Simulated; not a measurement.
# V_H (+1) in a 72-atom cell of MgH2 (P4_2/mnm), part 2 of 2

Wanted: the geometry of V_H at charge +1 in MgH2 (P4_2/mnm), and the states that it brings. We take a cell of 72 host atoms with 1 H taken out.

Plane-wave PAW DFT, PBEsol and r2SCAN; relaxation and single points of a defect supercell at fixed charge in a uniform background.

So far: The starting structure; Geometry, PBEsol.

**3. Single point**

Level of this step: plane-wave PAW DFT, PBEsol; single point of a charged defect supercell on the structure relaxed with PBEsol.

Defect states can disperse in a cell of this size, so the energy is taken again at a 2×2×2 shifted mesh, on the relaxed structure. This run also reports how far each state near the gap is spread.

The sampling is now a 2×2×2 shifted mesh.

Contents of qp1.point/input.yaml:

```yaml
crystal:
  checkpoint: "../qp1.relax.run"
  host: checkpoint
total_charge: 1
basis:
  ecutwfc: 420
  xc_grid: 2
hamiltonian:
  xc: pbesol
kpoints:
  mp_grid: { grid: [2, 2, 2], shift: [0.5, 0.5, 0.5] }
scf:
  occupations: { method: fermi_dirac, width: 0.01 }
  max_iter: 80
output:
  forces: true
  eigenvalues: true
  charged_corrections:
    epsilon: [4.16, 4.16, 4.21]
    static_epsilon: [11.89, 11.89, 8.5]
    defect_position: [0.402228, 0.597772, 0.5]
  eigenstates: { localisation: true }
  populations: true
  band_densities: [{ bands: [v1, v1] }, { bands: [c1, c1] }]
  write_density: true
  write_potential: true
  volumetric_format: npy
checkpoint:
  read: "../qp1.relax.run"
  write: "../qp1.point.run"
  compress: false
  write_wavefunctions: false
  write_every: 100000
```

Launch:

```bash
> dft run input.yaml --threads 4 --pin off --max-ram 7536MiB --backend cpu --events-out ev --progress --plain --runs-dir out
```

Numbers of over 12 decimals in the logs are rounded to 6 here.

Log:

```text
[...]
crystal.checkpoint: the structure is that of <dir>, a `relax` run, at its step 4: its result, under pbesol at a charge of 1 e; 71 atoms read, 0 with a starting moment; crystal.structure_sha256 for this input is
[...]
Crystal: 71 atoms, lattice volume = 723.489 Å³
Basis set: ecut = 420 eV, 14111 PW (Γ), exchange–correlation on 120×120×128 points (8 copies of the dense FFT grid, shifted against one another)
Bands: 214, of which v1, the nominal top of the filled ones, is band 143 counted from 1 (142 counted from 0)
Symmetry: 1 space group operations
[...]
k-points: 4 of 8 (time reversal used)
[...]
iter 1 solved again at ethr=7.29e-8 eV; its pass at ethr=3.10e-3 eV (dr2=2.09e-4 eV) is discarded
[...]
SCF iter   4: F=-46641.072476 eV  HF=-46641.072476 eV  |F-HF|=1.31e-8  |Δ(HF+E_count)|=   3.78e-7  Δρ=2.20e-6  dr2=2.37e-8  ethr=3.50e-11  ⟨swp⟩=14.5  Hψ=6029  notcnv=0
SCF 1 converged in 4 iterations: F = -46641.072476 eV  dr2 = 2.37e-8
[...]
SCF converged after 4 iterations
Free energy (F): -46641.072476 eV
[...]
Internal energy: -46641.072476 eV  (E = F + TS)
E sigma→0 (E₀):  -46641.072476 eV
Fermi energy:    3.586227 eV
[...]
--- Forces (eV/Å), atoms counted from 1 ---
  atom   1  Mg     0.00122895     0.00074168    -0.00253691
  atom   2  Mg    -0.00295319     0.00333687    -0.00045364
  [... 12 atoms left out ...]
  atom  15  H     -0.00351434    -0.00606832    -0.00235640
  [... 9 atoms left out ...]
  atom  25  Mg     0.00744531    -0.00453730     0.00051976
  [... 1 atom left out ...]
  atom  27  H     -0.00084443    -0.00183694    -0.00707085
  atom  28  H      0.00194090    -0.00014699     0.00711155
  [... 3 atoms left out ...]
  atom  32  H     -0.00033912     0.00035460    -0.00592134
  [... 1 atom left out ...]
  atom  34  H      0.00386806     0.00125159     0.00685707
  [... 12 atoms left out ...]
  atom  47  H      0.00932596    -0.00938335     0.00109657
  [... 13 atoms left out ...]
  atom  61  Mg     0.00448084    -0.00391216     0.00608352
  [... 2 atoms left out ...]
  atom  64  H      0.00518068     0.00329443     0.00087274
  [... 2 atoms left out ...]
  atom  67  Mg     0.00054219    -0.00421977    -0.00531945
  [... 4 atoms left out ...]
  max |Σ_I F_I| component: 3.06e-6 eV/Å
[...]
F Makov-Payne    = n/a  (the rows are of the electrons' constant alone; dft place-levels tells what screens the charge)
[...]
--- Band table (eV) ---
[...]
[... further k-points left out ...]
--- Löwdin populations: 71 sites ---
  site symbol       q [e]
     0     Mg      8.5636
     1     Mg      8.5594
  [... 12 atoms left out ...]
    14      H      1.6609
  [... 9 atoms left out ...]
    24     Mg      8.5783
  [... 1 atom left out ...]
    26      H      1.6662
    27      H      1.6665
  [... 3 atoms left out ...]
    31      H      1.6663
  [... 1 atom left out ...]
    33      H      1.6663
  [... 12 atoms left out ...]
    46      H      1.6479
  [... 13 atoms left out ...]
    60     Mg      8.5810
  [... 2 atoms left out ...]
    63      H      1.6609
  [... 2 atoms left out ...]
    66     Mg      8.5811
  [... 4 atoms left out ...]
  spilling = 0.007131 (of n_electrons = 286.000000)
--- Band densities, each state counted as filled ---
  window                                       electrons  max residual (eV)  cut levels
  bands: [v1, v1]                               2.000000             3.0e-9           0
  bands: [c1, c1]                               2.000000             1.6e-4           0
```

Wall time 54 s (4 threads of Arm Neoverse V1, shared host); peak memory 2.8 GiB; 3.2 min of CPU time.

In the SCF lines HF is the Harris–Foulkes energy and dr2 the Hartree energy of the density residual, in eV; the loop may stop once dr2 is under the threshold and the program's other checks hold. Hψ counts applications of the Hamiltonian.

Under PBEsol at a 2×2×2 shifted mesh the largest force component on this structure is 0.01 eV/Å.

From eigenstates.tsv, first k-point; energies on the run's zero. The participation number counts the atoms that a state is spread over, of 71; bands count from 0.

```tsv
spin	band	energy (eV)	occupation	participation	largest share on	share
both	137	1.575	2.00	46.2	H34	0.05
both	138	1.636	2.00	35.2	H23	0.06
both	139	1.680	2.00	33.2	H12	0.06
both	140	1.734	2.00	38.9	H62	0.05
both	141	1.768	2.00	28.8	H6	0.07
both	142	1.964	2.00	46.3	H21	0.04
both	143	5.235	0.00	21.1	Mg61	0.10
both	144	5.741	0.00	67.2	Mg19	0.02
both	145	6.394	0.00	39.0	H47	0.05
both	146	6.453	0.00	58.4	H29	0.04
both	147	6.547	0.00	48.4	Mg37	0.03
```

Under PBEsol at the first k-point of a 2×2×2 shifted mesh, the highest filled state is spread over 46 of 71 atoms, and the lowest empty one, 3.27 eV above it, is spread over 21 of 71 atoms.

Löwdin populations of the atoms near the centre, and their excess over far atoms of the same element, which can also hold differences between inequivalent host sites (the log counts sites from 0):

```tsv
atom	distance from the centre (Å)	electrons	excess
Mg25	2.20	8.578	0.020
Mg61	2.21	8.581	0.023
Mg67	2.22	8.581	0.023
H47	2.40	1.648	-0.022
H27	2.62	1.666	-0.004
H34	2.63	1.666	-0.004
H32	2.63	1.666	-0.004
H28	2.63	1.666	-0.004
```

Smooth density of the highest filled band in the ab plane at fractional z = 0.500, through the centre, with atoms of Mg and H within 0.45 Å of it.

Values in units of 1e-2 Å⁻³, 13 rows by 16 columns, each cell a mean:
```
0.2 0.4 0.1 0.0 0.0 0.0 0.0 0.1 0.4 1.1 0.6 0.1 0.0 0.0 0.0 0.1
0.1 0.3 0.1 0.0 0.0 0.1 0.0 0.0 0.3 1.1 0.6 0.1 0.0 0.1 0.1 0.0
0.0 0.0 0.0 0.1 0.1 0.1 0.1 0.0 0.0 0.1 0.1 0.1 0.1 0.1 0.1 0.0
0.0 0.0 0.1 0.1 0.1 0.1 0.1 0.0 0.0 0.0 0.1 0.1 0.1 0.0 0.0 0.0
0.1 0.0 0.1 0.1 0.1 0.1 0.0 0.0 0.0 0.0 0.1 0.0 0.0 0.2 0.7 0.3
0.2 0.0 0.0 0.0 0.0 0.0 0.0 0.0 0.0 0.0 0.0 0.0 0.0 0.2 0.9 0.6
0.3 0.4 0.2 0.0 0.0 0.0 0.0 0.1 0.3 0.6 0.3 0.0 0.0 0.0 0.1 0.2
0.5 1.6 0.6 0.1 0.0 0.1 0.0 0.1 0.7 2.6 1.0 0.1 0.0 0.0 0.0 0.1
0.2 0.5 0.2 0.0 0.0 0.1 0.0 0.0 0.2 0.6 0.3 0.1 0.1 0.1 0.0 0.0
0.0 0.0 0.0 0.1 0.1 0.0 0.0 0.0 0.0 0.0 0.0 0.1 0.1 0.0 0.0 0.0
0.0 0.0 0.1 0.1 0.0 0.1 0.2 0.1 0.0 0.0 0.1 0.1 0.0 0.2 0.4 0.2
0.1 0.0 0.1 0.1 0.0 0.2 1.2 0.5 0.1 0.0 0.0 0.0 0.1 0.7 2.5 1.0
0.2 0.1 0.0 0.0 0.0 0.1 0.4 0.4 0.2 0.1 0.1 0.0 0.0 0.3 0.8 0.5
```
Columns run along a (9.0 Å), rows up along b (9.0 Å). Atoms in or near the plane, at fractional coordinates: Mg at (0.25, 0.25), H at (0.40, 0.10), H at (0.09, 0.40), Mg at (0.23, 0.77), H at (0.09, 0.91), Mg at (0.75, 0.25), H at (0.90, 0.10), H at (0.59, 0.41), Mg at (0.75, 0.75), H at (0.90, 0.60), H at (0.60, 0.91).

Smooth density of the lowest empty band in the ab plane at fractional z = 0.500, through the centre, with atoms of Mg and H within 0.45 Å of it.

Values in Å⁻³, 13 rows by 16 columns, each cell a mean:
```
0.002 0.006 0.002 0.001 0.001 0.001 0.001 0.001 0.000 0.001 0.001 0.000 0.000 0.000 0.001 0.001
0.002 0.005 0.002 0.001 0.000 0.001 0.002 0.001 0.001 0.001 0.001 0.001 0.000 0.000 0.001 0.001
0.001 0.001 0.001 0.009 0.004 0.013 0.015 0.011 0.006 0.002 0.001 0.000 0.000 0.000 0.001 0.001
0.001 0.000 0.001 0.006 0.020 0.050 0.048 0.034 0.020 0.008 0.001 0.001 0.001 0.000 0.001 0.001
0.002 0.001 0.002 0.016 0.046 0.072 0.079 0.067 0.043 0.017 0.002 0.001 0.002 0.002 0.005 0.003
0.002 0.001 0.003 0.014 0.035 0.063 0.086 0.088 0.059 0.020 0.002 0.001 0.002 0.002 0.005 0.004
0.001 0.000 0.002 0.007 0.019 0.038 0.059 0.063 0.036 0.007 0.002 0.004 0.003 0.001 0.000 0.001
0.001 0.002 0.001 0.002 0.006 0.012 0.018 0.015 0.005 0.018 0.024 0.014 0.006 0.002 0.000 0.000
0.001 0.001 0.001 0.000 0.001 0.001 0.001 0.001 0.004 0.019 0.027 0.016 0.005 0.001 0.000 0.000
0.000 0.000 0.000 0.000 0.001 0.001 0.001 0.002 0.004 0.009 0.011 0.004 0.004 0.001 0.000 0.000
0.000 0.000 0.000 0.000 0.000 0.001 0.002 0.001 0.001 0.002 0.002 0.001 0.001 0.001 0.001 0.000
0.000 0.001 0.001 0.001 0.001 0.002 0.008 0.003 0.000 0.000 0.000 0.000 0.000 0.001 0.001 0.000
0.001 0.001 0.001 0.001 0.001 0.002 0.004 0.002 0.001 0.000 0.000 0.000 0.000 0.000 0.000 0.000
```
Columns run along a (9.0 Å), rows up along b (9.0 Å). Atoms in or near the plane, at fractional coordinates: Mg at (0.25, 0.25), H at (0.40, 0.10), H at (0.09, 0.40), Mg at (0.23, 0.77), H at (0.09, 0.91), Mg at (0.75, 0.25), H at (0.90, 0.10), H at (0.59, 0.41), Mg at (0.75, 0.75), H at (0.90, 0.60), H at (0.60, 0.91).

Electrostatic potential energy in the ab plane at fractional z = 0.500, through the centre, with atoms of Mg and H within 0.45 Å of it. With pseudopotentials it is smooth inside the atoms' cores, unlike the true potential.

Values in eV, 13 rows by 16 columns, each cell a mean:
```
  2 -17   1   6   6   7   6   5   4 -11  -2   7   7   7   6   5
  4 -14  -3  -6  -4   3   6   7   6 -13  -5   1   0   3   6   7
  7   3 -14 -49 -41  -4   5   7   7   6  -2 -32 -41 -10   4   7
  7   4  -8 -35 -29  -3   4   7   7   5  -3 -37 -45 -12   4   7
  7   6   4   1   1   3   5   6   6   6   4  -1  -3   0 -13   2
  5   6   7   7   6   6   5   5   5   6   7   6   6   4 -17   0
  4   4   7   7   7   6   5   5   4   3   6   7   7   7   6   5
  3 -27  -3   5   5   6   6   6   2 -29  -4   5   5   6   6   6
  6  -1   0 -10 -14  -1   5   7   6   2   1 -10 -14  -1   5   7
  7   5  -6 -46 -52 -13   4   7   7   5  -4 -44 -52 -16   3   7
  7   6   0 -19 -25  -3   3   7   7   6   0 -19 -26  -5   3   6
  6   6   5   4   4   1 -30  -1   6   6   6   4   4   1 -29  -2
  5   5   7   7   7   6   1   4   4   6   7   7   7   6   1   4
```
Columns run along a (9.0 Å; values clipped at the 3rd and 97th percentile), rows up along b (9.0 Å). Atoms in or near the plane, at fractional coordinates: Mg at (0.25, 0.25), H at (0.40, 0.10), H at (0.09, 0.40), Mg at (0.23, 0.77), H at (0.09, 0.91), Mg at (0.75, 0.25), H at (0.90, 0.10), H at (0.59, 0.41), Mg at (0.75, 0.75), H at (0.90, 0.60), H at (0.60, 0.91).

**4. Single point, r2SCAN**

r2SCAN on the same structure is run to see how far the result rests on the functional, though not on the errors that semilocal functionals share; the sampling changes too, to one point at (¼, ¼, ¼), so differences hold both changes.

The sampling is now one point at (¼, ¼, ¼).

Contents of qp1.r2scan/input.yaml:

```yaml
crystal:
  checkpoint: "../qp1.relax.run"
  host: checkpoint
total_charge: 1
basis:
  ecutwfc: 500
  xc_grid: 2
hamiltonian:
  xc: r2scan
kpoints:
  mp_grid: { grid: [1, 1, 1], shift: [0.25, 0.25, 0.25] }
scf:
  occupations: { method: fermi_dirac, width: 0.01 }
  max_iter: 80
output:
  forces: true
  eigenvalues: true
  charged_corrections:
    epsilon: [4.16, 4.16, 4.21]
    static_epsilon: [11.89, 11.89, 8.5]
    defect_position: [0.402228, 0.597772, 0.5]
checkpoint:
  write: "../qp1.r2scan.run"
  compress: false
  write_wavefunctions: false
  write_every: 100000
```

Log:

```text
[...]
Crystal: 71 atoms, lattice volume = 723.489 Å³
Basis set: ecut = 500 eV, 18381 PW (Γ), exchange–correlation on 144×144×144 points (8 copies of the dense FFT grid, shifted against one another)
Bands: 214, of which v1, the nominal top of the filled ones, is band 143 counted from 1 (142 counted from 0)
Symmetry: 1 space group operations
[...]
k-points: 1
[...]
SCF iter   1: F=—  HF=-47005.367505 eV  |F-HF|=—  |Δ(HF+E_count)|=         —  Δρ=1.38e-2  dr2=6.59e-1  dr2_τ=9.73e-2  ethr=1.77e-3  ⟨swp⟩=6.0  Hψ=878  notcnv=0  defer=32
[...]
SCF iter   3: F=—  HF=-47005.471236 eV  |F-HF|=—  |Δ(HF+E_count)|=   3.97e-3  Δρ=1.09e-3  dr2=8.93e-3  dr2_τ=2.65e-4  ethr=5.59e-5  ⟨swp⟩=3.0  Hψ=279  notcnv=0  defer=17
[...]
--- Forces (eV/Å), atoms counted from 1 ---
  atom   1  Mg    -0.01199104    -0.00498133    -0.01040827
  atom   2  Mg    -0.02041117     0.02004860    -0.00038227
  [... 12 atoms left out ...]
  atom  15  H      0.02374056    -0.01110826    -0.00632817
  [... 9 atoms left out ...]
  atom  25  Mg    -0.02640475     0.03045725     0.00045454
  [... 1 atom left out ...]
  atom  27  H     -0.04001004    -0.00847974     0.01052668
  atom  28  H      0.01013301     0.03843541     0.01481233
  [... 3 atoms left out ...]
  atom  32  H     -0.03963289    -0.00699711    -0.01302984
  [... 1 atom left out ...]
  atom  34  H      0.01123133     0.03988429    -0.01129313
  [... 12 atoms left out ...]
  atom  47  H     -0.03651899     0.03631025     0.00136137
  [... 13 atoms left out ...]
  atom  61  Mg     0.00445183    -0.00554051    -0.05636834
  [... 2 atoms left out ...]
  atom  64  H      0.01020269    -0.02412438     0.00451782
  [... 2 atoms left out ...]
  atom  67  Mg     0.00150665    -0.00402746     0.05723484
  [... 4 atoms left out ...]
  max |Σ_I F_I| component: 4.67e-3 eV/Å
[...]
--- Band table (eV) ---
[...]
[key lines of the parts left out:]
SCF converged after 7 iterations
Free energy (F): -47005.475197 eV
Fermi energy:    3.578342 eV
```

Run time: 17 s. Hardware: 4 threads; peak memory 1.5 GiB; 63 s of CPU time.

Under r2SCAN at one point at (¼, ¼, ¼) the largest force component on this structure is 0.06 eV/Å. Filled and empty levels lie 3.91 eV apart, against 3.27 eV under PBEsol at the same k-points.

From the caveats of place-levels on the PBEsol run of this state at a 2×2×2 shifted mesh, each cut to its opening words:

- charge +1: its displacements don't fall off away from the defect: farther atoms stand 0.054 Å off the host's places

**5. Summary of results**

| Quantity | Value |
| --- | --- |
| charge | +1 |
| total moment | none, the run has no spin polarisation |
| energy gained in the first finished relaxation of this state as set up | 1.04 eV, from the randomly displaced start |
| largest displacement from the ideal sites (PBEsol) | 0.28 Å |
| atoms nearest to the centre (PBEsol) | Mg 2.20, Mg 2.21, Mg 2.22, H 2.40, H 2.62, H 2.63, H 2.63, H 2.63, H 2.66, H 2.66, H 2.66, H 2.67 Å |
| correction by place-levels, image charge and alignment (PBEsol) | 0.19 eV |
| highest filled state at the first k-point | spread over 46 of 71 atoms |
| lowest empty state at the first k-point | 3.27 eV above it, spread over 21 of 71 atoms |

What this shows: At charge +1 the cell relaxes by 1.04 eV from its start (a figure that depends in part on that start) in its first finished relaxation; after the last one (PBEsol) atoms stand up to 0.28 Å from the ideal sites; at the first k-point the highest filled state is spread over 46 of 71 atoms and the lowest empty one lies 3.27 eV above it. place-levels (PBEsol) holds charge +1 at 0 μB, and puts (+1/0) at 2.39 eV above the valence top, with a gap of 3.47 eV. The energy fell by 1.043 eV from the randomly displaced start; against the sites as typed, Mg67 ends farthest off, by 0.28 Å, once the mean shift is taken out. Against a neutral run at the same places, place-levels reads the difference in charge as narrow (1.34 Å where it is widest against the cell, wide from 1.55 Å); the carrier so read can be that of either run. Keep in mind: the images are only 9.0 Å apart; PBEsol makes the gap too small and tends to spread out bound carriers.

[Logs are printed without paths, hosts, clocks, repeated set-up lines and the standing remarks that a program may print on its own settings, such as how far it seeks lower states.]

[Hosts, paths, dates, database ids (printed as entryN), source tags and the programs' standing remarks are cut or masked in the printed files.]

[A defect's name tells the site on which it was built; relaxed atoms can leave that site.]

[For some hosts the program warned that the k-mesh of the response run may be too coarse for force constants and the static dielectric constant; such warnings are not shown here.]
